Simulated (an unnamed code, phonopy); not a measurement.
## CeO2: free energy at 300 K against volume, fitted and tested on a withheld row

System: CeO2, 1 Ce and 2 O in the cell, space group Fm-3m. From the study “Quasi-harmonic thermodynamics of CeO2 (Fm-3m)”.

Method: DFT PBEsol, scalar-relativistic, plane waves, PAW (unnamed code).

The table, with one value held back:

| volume (Å³/atom) | free energy at 300 K (meV/atom) |
| --- | --- |
| 13.109 | 6.64 |
| 13.307 | 5.50 |
| 13.538 | 8.20 |
| 13.758 | ? |
| 13.981 | 23.98 |

**Question.** Fit the rows given and predict the free energy at 300 K at volume = 13.758 Å³/atom.

**Law.** Energy against volume follows the Birch–Murnaghan form, which is a polynomial in the Eulerian strain: second order (which fixes B′ at 4), a parabola in t = (V/13.538)^(−2/3) − 1. In symbols, E = c0 + c1 t + c2 t², with free energy at 300 K in meV/atom.

**Fit.** Least squares on 4 rows gives c0 = 8.184, c1 = -411.371 and c2 = 15659.3.

| volume (Å³/atom) | t | computed | fit | computed − fit |
| --- | --- | --- | --- | --- |
| 13.109 | 0.0217 | 6.64 | 6.631 | 0.009 |
| 13.307 | 0.01154 | 5.50 | 5.522 | -0.022 |
| 13.538 | 0 | 8.20 | 8.184 | 0.016 |
| 13.981 | -0.021237 | 23.98 | 23.983 | -0.003 |

The slope vanishes at t = 0.01314, so the minimum lies at V = 13.538 × (1 + t)^(−3/2) = 13.28 Å³/atom. There B = V d²E/dV² = (4/9)(1 + t)² (d²E/dt²) / V = 172 GPa.

**Prediction.** At volume = 13.758 Å³/atom, t = -0.010689, so the law predicts 14.370 meV/atom. The computed value is 14.42 meV/atom, 0.050 above the prediction. The row lies between fitted rows, so this is an interpolation.

Wall times in the study that this comes from, which may hold more runs than are used here (unnamed code, PBEsol, CeO2, 3 atoms), all on 8 threads of Arm Neoverse V1, shared host:

| run | k-mesh | cutoff | q-mesh | wall time |
| --- | --- | --- | --- | --- |
| SCF | 6×6×6 | 420 eV | – | 0.47 s |
| cell relaxation | 10×10×10 | 420 eV | – | 2.3 s |
| cell relaxation | 12×12×12 | 420 eV | – | 2.5 s |
| DFPT phonons and thermal expansion | 12×12×12 | 487.2 eV | 4×4×4 | 31 min |

[Hosts, paths, dates, database ids (printed as entryN), source tags and the programs' standing remarks are cut or masked in the printed files.]

[A step with changed settings may run another functional than the one named; its input shows which.]
